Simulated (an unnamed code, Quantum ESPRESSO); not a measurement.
## HfS2 (P-3m1): Raman and infrared activity

Wanted: vibrational spectra of HfS2 (P-3m1) from linear and non-linear response.

Program: Quantum ESPRESSO 8.0 development, patched. Level of theory: DFT LDA, scalar-relativistic, plane waves, PseudoDojo norm-conserving pseudopotentials. Results are calculated unless marked as measured.

**What experiment says.**

For HfS2, 1T layered (bulk crystal), “Stress-Tuned Optical Transitions in Layered 1T-MX2 (M=Hf, Zr, Sn; X=S, Se) Crystals” (2022, pmc:9565717) quotes earlier work: lattice constant a (a, quoted experimental value) 3.63 Å [Literature value; measurement temperature not stated.]; lattice constant c (c, quoted experimental value) 5.86 Å [Literature value; measurement temperature not stated.]; band gap (fundamental indirect gap, first of three quoted experimental values) 1.96 eV [Literature value, temperature not stated; other quoted experiments give 1.80 and 1.87 eV.].

“The effect of temperature and excitation energy on Raman scattering in bulk HfS2” (2022, arxiv:2212.05924) reports for HfS2, 1T, by Raman scattering, 1.96 eV excitation (CVT-grown single crystal with iodine transport agent, 300 K): Raman mode (Eg (in-plane) at Gamma) 260.8 cm⁻¹; Raman mode (A1g (out-of-plane) at Gamma) 337.4 cm⁻¹.

This is a report of a sequence of runs, with most program output left out.

## Step 1: The structure

It takes space group P-3m1 (No. 164, trigonal). The conventional cell has a = 3.640 Å, b = 3.640 Å, c = 6.056 Å, α = 90.00°, β = 90.00°, γ = 120.00°. Nearest to Hf lie 6 S at 2.54 Å. Nearest to S lie 3 Hf at 2.54 Å. Farther neighbours and most contacts between anions are not listed.

As a file:

```cif
data_structure
_symmetry_space_group_name_H-M 'P-3m1'
_symmetry_Int_Tables_number 164
_cell_length_a 3.6397
_cell_length_b 3.6397
_cell_length_c 6.0556
_cell_angle_alpha 90.000
_cell_angle_beta 90.000
_cell_angle_gamma 120.000
_cell_volume 69.47
loop_
_atom_site_label
_atom_site_type_symbol
_atom_site_symmetry_multiplicity
_atom_site_Wyckoff_symbol
_atom_site_fract_x
_atom_site_fract_y
_atom_site_fract_z
_atom_site_occupancy
Hf1 Hf 1 a 0.00000 0.00000 0.00000 1
S1 S 2 d 0.66667 0.33333 0.76395 1
```

## Step 2: A first look

A cheap run with smearing and empty bands tells whether the crystal has a gap, which decides between fixed occupations and smearing later on.

File probe.in:

```
&CONTROL
  calculation = 'scf'
  prefix      = 'x'
  outdir      = './tmp'
  pseudo_dir  = './pseudo'
  tprnfor     = .true.
  tstress     = .true.
  verbosity   = 'high'
/
&SYSTEM
  ibrav       = 4
  celldm(1)   = 6.87796849
  celldm(3)   = 1.66376956
  nat         = 3
  ntyp        = 2
  ecutwfc     = 58.0
  occupations = 'smearing'
  smearing    = 'gaussian'
  degauss     = 0.01
/
&ELECTRONS
  conv_thr         = 1.0d-07
  mixing_beta      = 0.7
  electron_maxstep = 100
/
ATOMIC_SPECIES
 Hf    178.4900  Hf.upf
 S      32.0600  S.upf
ATOMIC_POSITIONS crystal
 Hf     0.000000000   0.000000000   0.000000000
 S      0.666666670   0.333333330   0.763952050
 S      0.333333330   0.666666670   0.236047950
K_POINTS automatic
 6 6 4 0 0 0
```

Run with:

```console
$ OMP_NUM_THREADS=1 mpirun -n 8 pw.x -nk 8 -in probe.in > probe.out
```

This step gave:

| Item | Value |
| --- | --- |
| volume per atom | 23.16 Å³ |
| pressure | -4.536 GPa |
| gap on the k-mesh | 1.072 eV |

A gap of 1.1 eV opens on this mesh, so the crystal is taken as an insulator; the start stands at -4.5 GPa.

## Step 3: Relaxation

The harmonic expansion starts where the forces on the atoms vanish, and stress shifts the frequencies, so cell and atoms are relaxed with tight thresholds.

File relax.in:

```
&CONTROL
  calculation   = 'vc-relax'
  prefix        = 'x'
  outdir        = './tmp'
  pseudo_dir    = './pseudo'
  tprnfor       = .true.
  tstress       = .true.
  forc_conv_thr = 2.0d-05
  etot_conv_thr = 1.0d-07
  nstep         = 40
/
&SYSTEM
  ibrav       = 4
  celldm(1)   = 6.87796849
  celldm(3)   = 1.66376956
  nat         = 3
  ntyp        = 2
  ecutwfc     = 58.0
  occupations = 'fixed'
  nbnd        = 14
/
&ELECTRONS
  conv_thr         = 1.0d-11
  mixing_beta      = 0.7
  electron_maxstep = 100
/
&IONS
/
&CELL
  press_conv_thr = 0.2
/
ATOMIC_SPECIES
 Hf    178.4900  Hf.upf
 S      32.0600  S.upf
ATOMIC_POSITIONS crystal
 Hf     0.000000000   0.000000000   0.000000000
 S      0.666666670   0.333333330   0.763952050
 S      0.333333330   0.666666670   0.236047950
K_POINTS automatic
 9 9 6 0 0 0
```

Run with:

```console
$ OMP_NUM_THREADS=1 mpirun -n 8 pw.x -nk 8 -in relax.in > relax.out
```

The steps of the relaxation:

| step | energy less that of the first step (eV) | largest force (eV/Å) | volume (Å³) |
| --- | --- | --- | --- |
| 1 | 0.0000 | 0.3013 | 69.47 |
| 2 | -0.0373 | 0.0444 | 67.85 |
| 3 | -0.0483 | 0.2713 | 66.51 |
| 4 | -0.0518 | 0.2589 | 66.14 |
| 5 | -0.0557 | 0.2028 | 65.80 |
| 6 | -0.0594 | 0.1118 | 65.35 |
| 7 | -0.0618 | 0.0175 | 64.82 |
| 8 | -0.0637 | 0.0283 | 64.41 |
| 9 | -0.0670 | 0.0676 | 63.81 |
| 10 | -0.0714 | 0.0965 | 63.03 |
| 11 | -0.0763 | 0.1095 | 61.99 |
| 12 | -0.0783 | 0.0805 | 61.53 |
| 13 | -0.0790 | 0.0368 | 61.80 |
| 14 | -0.0791 | 0.0031 | 61.92 |
| 15 | -0.0791 | 0.0003 | 61.91 |
| 16 | -0.0789 | 0.0002 | 61.91 |

| conventional cell, symmetrised | before | after | change |
| --- | --- | --- | --- |
| a (Å) | 3.640 | 3.549 | -2.5 % |
| b (Å) | 3.640 | 3.549 | -2.5 % |
| c (Å) | 6.056 | 5.675 | -6.3 % |
| volume (Å³/atom) | 23.16 | 20.64 | -10.9 % |

The atoms that moved most (Å, as changes of fractional coordinates times the final cell):

| atom | dx | dy | dz | length |
| --- | --- | --- | --- | --- |
| S2 | 0.000 | 0.000 | -0.102 | 0.102 |
| S3 | 0.000 | 0.000 | 0.102 | 0.102 |

The relaxed structure:

```xyz
3
Lattice="3.5494 0.0000 0.0000 -1.7747 3.0739 0.0000 0.0000 0.0000 5.6748" Properties=species:S:1:pos:R:3 pbc="T T T"
Hf    0.0000    0.0000    0.0000
S     1.7747    1.0246    4.2332
S     0.0000    2.0492    1.4416
```

The last row of the table of steps is pw.x's closing run on a basis chosen anew for the final cell, so its energy can jump.

Numbers from this step:

* volume per atom: 20.64 Å³
* pressure: -0.006000 GPa
* gap on the k-mesh: 0.6537 eV

The volume changes by -10.9 % from the cell with which this run began.

## Step 4: Ground state

The response is built on this ground state, so it is converged far tighter than an energy would need. With a gap, occupations are fixed, which also allows the response to an electric field.

File scf.in:

```
&CONTROL
  calculation = 'scf'
  prefix      = 'x'
  outdir      = './tmp'
  pseudo_dir  = './pseudo'
  tprnfor     = .true.
  tstress     = .true.
/
&SYSTEM
  ibrav       = 4
  celldm(1)   = 6.70736106
  celldm(3)   = 1.59881357
  nat         = 3
  ntyp        = 2
  ecutwfc     = 58.0
  occupations = 'fixed'
  nbnd        = 14
/
&ELECTRONS
  conv_thr         = 1.0d-12
  mixing_beta      = 0.7
  electron_maxstep = 100
/
ATOMIC_SPECIES
 Hf    178.4900  Hf.upf
 S      32.0600  S.upf
ATOMIC_POSITIONS crystal
 Hf     0.000000000   0.000000000   0.000000000
 S      0.666666667   0.333333333   0.745959313
 S      0.333333333   0.666666667   0.254040687
K_POINTS automatic
 9 9 6 0 0 0
```

Run with:

```console
$ OMP_NUM_THREADS=1 mpirun -n 8 pw.x -nk 8 -in scf.in > scf.out
```

The cell stands at -0.0060 GPa, close enough for phonons.

## Step 5: Zone-centre response

At q = 0 one unit cell holds all displacements; symmetry groups them into irreducible representations that are solved one by one. The response to a field gives ε∞ and the Born charges, which polar modes need. Third-order response adds the Raman tensors.

File ph.in:

```
phonons
&INPUTPH
  prefix = 'x'
  outdir = './tmp'
  fildyn = 'g.dyn'
  tr2_ph = 1.0d-18
  epsil  = .true.
  lraman = .true.
  elop   = .true.
/
0.000000000000 0.000000000000 0.000000000000
```

Run with:

```console
$ OMP_NUM_THREADS=1 mpirun -n 8 ph.x -nk 8 -in ph.in > ph.out
```

Numbers from this step:

| Item | Value |
| --- | --- |
| miss of the charge sum rule | 0.09874 e |
| largest acoustic frequency at the zone centre before the sum rule | 0.32 cm⁻¹ |
| highest optical zone-centre mode (no LO-TO term) | 334.8 cm⁻¹ |
| lowest optical zone-centre mode | 154.7 cm⁻¹ |
| mean high-frequency dielectric constant | 10.74 |
| largest Born charge in size (third of the trace) | 5.408 e |

Born charge (rows field, columns displacement), before the sum rule (e), principal values of the symmetric part by kind of site:

| atom | atoms with these values | low | middle | high | mean |
| --- | --- | --- | --- | --- | --- |
| Hf1 | 1 | 2.14 | 7.04 | 7.04 | 5.41 |
| S2 | 2 | -3.57 | -3.57 | -1.07 | -2.74 |

In full for Hf1:

```
7.04 0.00 0.00
0.00 7.04 0.00
0.00 0.00 2.14
```

High-frequency dielectric tensor:

```
12.76  0.00  0.00
 0.00 12.76  0.00
 0.00  0.00  6.71
```

The acoustic modes at Γ come out as far as 0.3 cm⁻¹ from zero, where they should vanish, a small numerical error; the Born charges miss their sum rule by 0.099 e, too much: mesh or cutoff is short for the field response.

## Step 6: Modes with the sum rule

A rigid shift of the crystal must cost nothing, but grids and finite bases break this; the acoustic sum rule is imposed before the matrix is diagonalised again. With Born charges the intensities follow, and the static dielectric tensor.

File dynmat.in:

```
&INPUT
  fildyn = 'g.dyn'
  asr    = 'crystal'
  fileig = 'dynmat.eig'
  lperm  = .true.
/
```

Run with:

```console
$ dynmat.x -in dynmat.in > dynmat.out
```

Numbers from this step:

| Quantity | Value |
| --- | --- |
| mean static dielectric constant | 34.49 |

Unit eigenvectors of the mass-weighted matrix after the sum rule; no LO-TO term. Modes at Γ, with each element's share of the kinetic energy:

| mode | frequency (cm⁻¹) | symmetry | Hf % | S % |
| --- | --- | --- | --- | --- |
| 1 | 0.0 | acoustic | 74 | 26 |
| 2 | 0.0 | acoustic | 74 | 26 |
| 3 | 0.0 | acoustic | 74 | 26 |
| 4 | 154.7 | Eu | 26 | 74 |
| 5 | 154.7 | Eu | 26 | 74 |
| 6 | 265.0 | Eg | 0 | 100 |
| 7 | 265.0 | Eg | 0 | 100 |
| 8 | 308.7 | A2u | 26 | 74 |
| 9 | 334.8 | A1g | 0 | 100 |

Displacements in mode 5 (154.7 cm⁻¹), the largest set to 1:
```
Hf1 -0.03 -0.36  0.00
S2   0.07  1.00  0.00
S3   0.07  1.00  0.00
```

Displacements in mode 9 (334.8 cm⁻¹), the largest set to 1:
```
Hf1  0.00  0.00  0.00
S2   0.00  0.00  1.00
S3   0.00  0.00 -1.00
```

Degenerate modes summed, no LO-TO term. Infrared lines, with heights relative to the strongest:

| position (cm⁻¹) | lines merged | label | IR intensity, relative |
| --- | --- | --- | --- |
| 155 | 2 | Eu | 100 |
| 265 | 2 | Eg | 0.0 |
| 309 | 1 | A2u | 4.6 |
| 335 | 1 | A1g | 0.0 |

Degenerate modes summed. Raman lines, with heights relative to the strongest:

| position (cm⁻¹) | lines merged | label | Raman activity, relative |
| --- | --- | --- | --- |
| 155 | 2 | Eu | 0.0 |
| 265 | 2 | Eg | 6.8 |
| 309 | 1 | A2u | 0.0 |
| 335 | 1 | A1g | 100 |

Static dielectric tensor (ions relaxed, fixed cell):

```
47.98  0.00  0.00
 0.00 47.98  0.00
 0.00  0.00  7.52
```

The rule moves no optical mode by more than 0.1 cm⁻¹.

## Step 7: Sum rules set otherwise: a sum rule for molecules or wires on a crystal

This rule also removes rotations, which suits molecules and not a crystal; it is tried to see the harm.

File dynmat.in:

```
&INPUT
  fildyn = 'g.dyn'
  asr    = 'zero-dim'
  fileig = 'dynmat.eig'
  lperm  = .true.
/
```

Run with:

```console
$ dynmat.x -in dynmat.in > dynmat.out
```

The run ended normally, but on settings that are not sound.

The fault: a sum rule for molecules or wires on a crystal; 3 optical modes are projected out to zero frequency, as if they were rotations, and the static dielectric tensor is spoilt.

For a crystal the rule has to be 'simple' or 'crystal'.

Zone-centre frequencies as printed; negative means imaginary. Modes:

| mode | frequency (cm⁻¹) |
| --- | --- |
| 1 | 0 |
| 2 | 0 |
| 3 | 0 |
| 4 | 0 |
| 5 | 0 |
| 6 | 0 |
| 7 | 212.3 |
| 8 | 288.3 |
| 9 | 315.9 |

## Step 8: Modes along a direction of q (1 0 0)

A longitudinal polar mode sets up a macroscopic field that stiffens it; the term hangs on the direction from which q goes to zero.

File dynmat.in:

```
&INPUT
  fildyn = 'g.dyn'
  asr    = 'crystal'
  fileig = 'dynmat.eig'
  q(1)   = 1.0
  q(2)   = 0.0
  q(3)   = 0.0
/
```

Run with:

```console
$ dynmat.x -in dynmat.in > dynmat.out
```

This step gave:

```
highest mode moved by the LO-TO term : 300.1 cm⁻¹
```

Zone-centre frequencies as printed; negative means imaginary. Modes:

| mode | frequency (cm⁻¹) |
| --- | --- |
| 1 | 0 |
| 2 | 0 |
| 3 | 0 |
| 4 | 154.7 |
| 5 | 265 |
| 6 | 265 |
| 7 | 300.1 |
| 8 | 308.7 |
| 9 | 334.8 |

The field moves one mode, from 155 to 300 cm⁻¹; the others stay.

## Step 9: The LO-TO splitting (0 0 1)

File dynmat.in:

```
&INPUT
  fildyn = 'g.dyn'
  asr    = 'crystal'
  fileig = 'dynmat.eig'
  q(1)   = 0.0
  q(2)   = 0.0
  q(3)   = 1.0
/
```

Run with:

```console
$ dynmat.x -in dynmat.in > dynmat.out
```

Numbers from this step:

```yaml
highest_mode_moved_by_the_lo_to_term: 326.8 cm⁻¹
```

Zone-centre frequencies as printed; negative means imaginary. Modes:

| mode | frequency (cm⁻¹) |
| --- | --- |
| 1 | 0 |
| 2 | 0 |
| 3 | 0 |
| 4 | 154.7 |
| 5 | 154.7 |
| 6 | 265 |
| 7 | 265 |
| 8 | 326.8 |
| 9 | 334.8 |

The field moves one mode, from 309 to 327 cm⁻¹; the others stay.

## Step 10: The LO-TO splitting (1 1 1)

File dynmat.in:

```
&INPUT
  fildyn = 'g.dyn'
  asr    = 'crystal'
  fileig = 'dynmat.eig'
  q(1)   = 1.0
  q(2)   = 1.0
  q(3)   = 1.0
/
```

Run with:

```console
$ dynmat.x -in dynmat.in > dynmat.out
```

This step gave:

| Property | Result |
| --- | --- |
| highest mode moved by the LO-TO term | 320.1 cm⁻¹ |

Zone-centre frequencies as printed; negative means imaginary. Modes:

| mode | frequency (cm⁻¹) |
| --- | --- |
| 1 | 0 |
| 2 | 0 |
| 3 | 0 |
| 4 | 154.7 |
| 5 | 265 |
| 6 | 265 |
| 7 | 267.4 |
| 8 | 320.1 |
| 9 | 334.8 |

The field moves 2 modes; the highest of them now lies at 320 cm⁻¹, where the highest that moved away lay at 309.

## Step 11: Cross-check with the unnamed code

A second program on the same cell, potentials, cutoff and meshes tests the implementation of the phonon response, not its convergence. Its field response is summed in its own way. Its k mesh is centred on Γ.

This step: DFT LDA, scalar-relativistic, plane waves, PseudoDojo norm-conserving pseudopotentials (unnamed code).

File input.yaml:

```yaml
crystal:
  lattice:
    - [3.5493826192, 0.0, 0.0]
    - [-1.7746913096, 3.073855516, 0.0]
    - [0.0, 0.0, 5.6748011103]
  atoms:
    - { symbol: Hf, position: [0.0, 0.0, 0.0] }
    - { symbol: S, position: [0.6666666667, 0.3333333333, 0.7459593132] }
    - { symbol: S, position: [0.3333333333, 0.6666666667, 0.2540406868] }
kpoints:
  mp_grid: { grid: [9, 9, 6] }
hamiltonian:
  xc: lda
  pseudopotentials: { kind: nc, accuracy: standard }
scf:
  occupations: { method: fixed }
output:
  eigenvalues: true
basis:
  ecutwfc: 789.13
phonons:
  method: dfpt
  dielectric: true
  rigid_motions: translations
  raman: true
```

Run with:

```console
$ dft run input.yaml --threads 8 --pin off --max-ram 16384MiB --backend cpu --events-out ev --progress --plain --runs-dir out
```

Run time: 6.3 min. Hardware: 8 threads; peak memory 3.5 GiB; 40 min of CPU time.

Numbers from this step:

| Property | Result |
| --- | --- |
| sum-rule residual before enforcement | 8.07e-5 eV/Å² |
| miss of the charge sum rule | 0.002307 e |
| estimated error of the dielectric tensor | 0.04705 |
| estimated error of the Born charges | 0.05126 e |
| lowest optical zone-centre mode | 154.8 cm⁻¹ |
| mean high-frequency dielectric constant | 10.21 |
| largest Born charge in size (third of the trace) | 5.294 e |
| mean static dielectric constant | 32.64 |
| highest mode moved by the LO-TO term | 326.7 cm⁻¹ |

Transverse modes. Infrared lines, with heights relative to the strongest:

| position (cm⁻¹) | label | IR intensity ((D/Å)²/amu), degenerate modes summed, relative |
| --- | --- | --- |
| 155 | Eu | 100 |
| 265 | Eg | 0.0 |
| 309 | A2u | 4.8 |
| 335 | A1g | 0.0 |

Activity x (w_L - w)^4 (n + 1)/w, 532 nm, 300 K. Raman lines, with heights relative to the strongest:

| position (cm⁻¹) | label | Stokes intensity, strongest 100 |
| --- | --- | --- |
| 155 | Eu | 0.0 |
| 265 | Eg | 9.2 |
| 309 | A2u | 0.0 |
| 335 | A1g | 100 |

The log warns that the force constants on this k mesh are to be taken as unconverged.

## Step 12: The two compared: QE PseudoDojo and the unnamed code, PseudoDojo

Worked out from the results:

```
root-mean-square difference : 0.02 cm⁻¹
largest difference          : 0.03 cm⁻¹
```

Frequencies side by side, by row:

| q (reciprocal lattice) | mode | QE PseudoDojo (cm⁻¹) | unnamed code, PseudoDojo (cm⁻¹) |
| --- | --- | --- | --- |
| 0 0 0 | 1 | 0 | 0 |
| 0 0 0 | 2 | 0 | 0 |
| 0 0 0 | 3 | 0 | 0 |
| 0 0 0 | 4 | 154.7 | 154.8 |
| 0 0 0 | 5 | 154.7 | 154.8 |
| 0 0 0 | 6 | 265 | 265 |
| 0 0 0 | 7 | 265 | 265 |
| 0 0 0 | 8 | 308.7 | 308.7 |
| 0 0 0 | 9 | 334.8 | 334.8 |

The two runs side by side. Further quantities:

| quantity | QE PseudoDojo | unnamed code, PseudoDojo |
| --- | --- | --- |
| mean ε∞ | 10.74 | 10.21 |
| largest Born charge in size (e; the first before, the second after the charge sum rule) | 5.408 | 5.294 |
| summed IR intensity ((D/Å)²/amu) | 51.19 | 48.46 |
| summed Raman activity (Å⁴/amu) | 2022 | 2305 |

At the zone centre the largest difference (acoustic modes at Γ apart) is 0.009 % of the highest mode; the summed Raman activity differs by 12 %.

## Step 13: Results

```
space group after relaxation                                                            : P-3m1
volume per atom                                                                         : 20.6 Å³
gap on the k-mesh                                                                       : 0.654 eV
highest optical zone-centre mode (no LO-TO term)                                        : 334.8 cm⁻¹
lowest optical zone-centre mode                                                         : 154.7 cm⁻¹
highest mode moved by the LO-TO term (probably not converged in the k mesh)             : 326.8 cm⁻¹
mean high-frequency dielectric constant (probably not converged in the k mesh)          : 10.7
largest Born charge in size (third of the trace) (probably not converged in the k mesh) : 5.41 e
mean static dielectric constant (probably not converged in the k mesh)                  : 34.5
imaginary optical modes at the zone centre (no q mesh in this session)                  : none
largest difference from the unnamed code, PseudoDojo                                              : 0.03 cm⁻¹
```

The largest Raman activity of HfS2 (P-3m1) lies at 335 cm⁻¹ and the strongest infrared line at 155 cm⁻¹ (transverse modes). At the LDA level the optical modes of HfS2 (P-3m1) at the zone centre (no LO-TO term) run from 155 to 335 cm⁻¹. Along the directions run, the highest mode that the macroscopic field moves lies at 327 cm⁻¹. Lattice motion raises the mean dielectric constant from 10.74 to 34.49. The Born charges miss their sum rule by 0.099 e, a sign that the k mesh or the cutoff is short for the field response. The Raman intensities rest on static tensors of the transverse modes; green light lies near or above this gap, where resonance changes them. ε∞, the Born charges and what follows from them are probably not converged in the k mesh. Of the 6 optical modes, 3 are infrared active alone and 3 are Raman active alone; inversion symmetry keeps the two sets apart. QE PseudoDojo and the unnamed code, PseudoDojo agree to 0.03 cm⁻¹ (0.009 % of the highest mode compared) on all solved modes but the acoustic ones at Γ, without the LO-TO term. The mean ε∞ is 10.74 against 10.21: the first is summed on the ground state's k mesh, while the unnamed code refines the mesh of its field response. These are harmonic frequencies at zero temperature: anharmonic shifts and linewidths and thermal expansion are left out. Spin-orbit coupling is left out, which can matter for the heavy elements here. The unnamed code's log warns that force constants on this k mesh are to be taken as unconverged, an error that the frequencies of both programs share. The build is a development version in which the Raman tensors of release 7.5 are mended; dynmat.x leaves out the electro-optic term of LO lines. The structure comes from a database and need not be the phase that is stable at ambient conditions.

Comparison with the measured values:

| quantity | measured | LDA PseudoDojo norm-conserving, Quantum ESPRESSO |
| --- | --- | --- |
| lattice constant a (Å) | 3.63 | 3.549 (-2.2 %) |
| lattice constant c (Å) | 5.86 | 5.675 (-3.2 %) |
| band gap (gap on the k-mesh) (eV) | 1.96 | 0.65 (-1.31 eV) |
| Raman mode, Eg (in-plane) at Gamma (cm⁻¹) | 260.8 | 265 (+1.6 %) |
| Raman mode, A1g (out-of-plane) at Gamma (cm⁻¹) | 337.4 | 335 (-0.8 %) |

Measured values from pmc:9565717 (2022) and arxiv:2212.05924 (2022).

**Verdict.** The lattice constant a is off by -2.2 %: a clear miss. The lattice constant c is off by -3.2 %: a clear miss. The band gap is off by -1.31 eV. Local and semilocal functionals usually give gaps below the measured ones. The computed gap is read on a k-mesh, which can miss the band edges. Spin-orbit coupling, left out here, can change the gap with such heavy elements. Zero-point and thermal motion shift the measured gap. The Raman mode is off by +1.6 %: good agreement. The Raman mode is off by -0.8 %: good agreement. The grades are ours: good and fair within 0.7 and 1.5 % for the lattice constant a, 0.8 and 2 % for the lattice constant c and 3 and 7 % for the Raman mode. For lattice constants and Raman mode the calculation has a static lattice, without zero-point motion or thermal expansion (measured at up to 300 K). Limits of convergence are named above.

[Host names and launcher messages were left out of these logs when they were recorded.]

[Logs are printed without paths, hosts, clocks, repeated set-up lines and the standing remarks that a program may print on its own settings, such as how far it seeks lower states.]

[Hosts, paths, dates, database ids (printed as entryN), source tags and the programs' standing remarks are cut or masked in the printed files.]
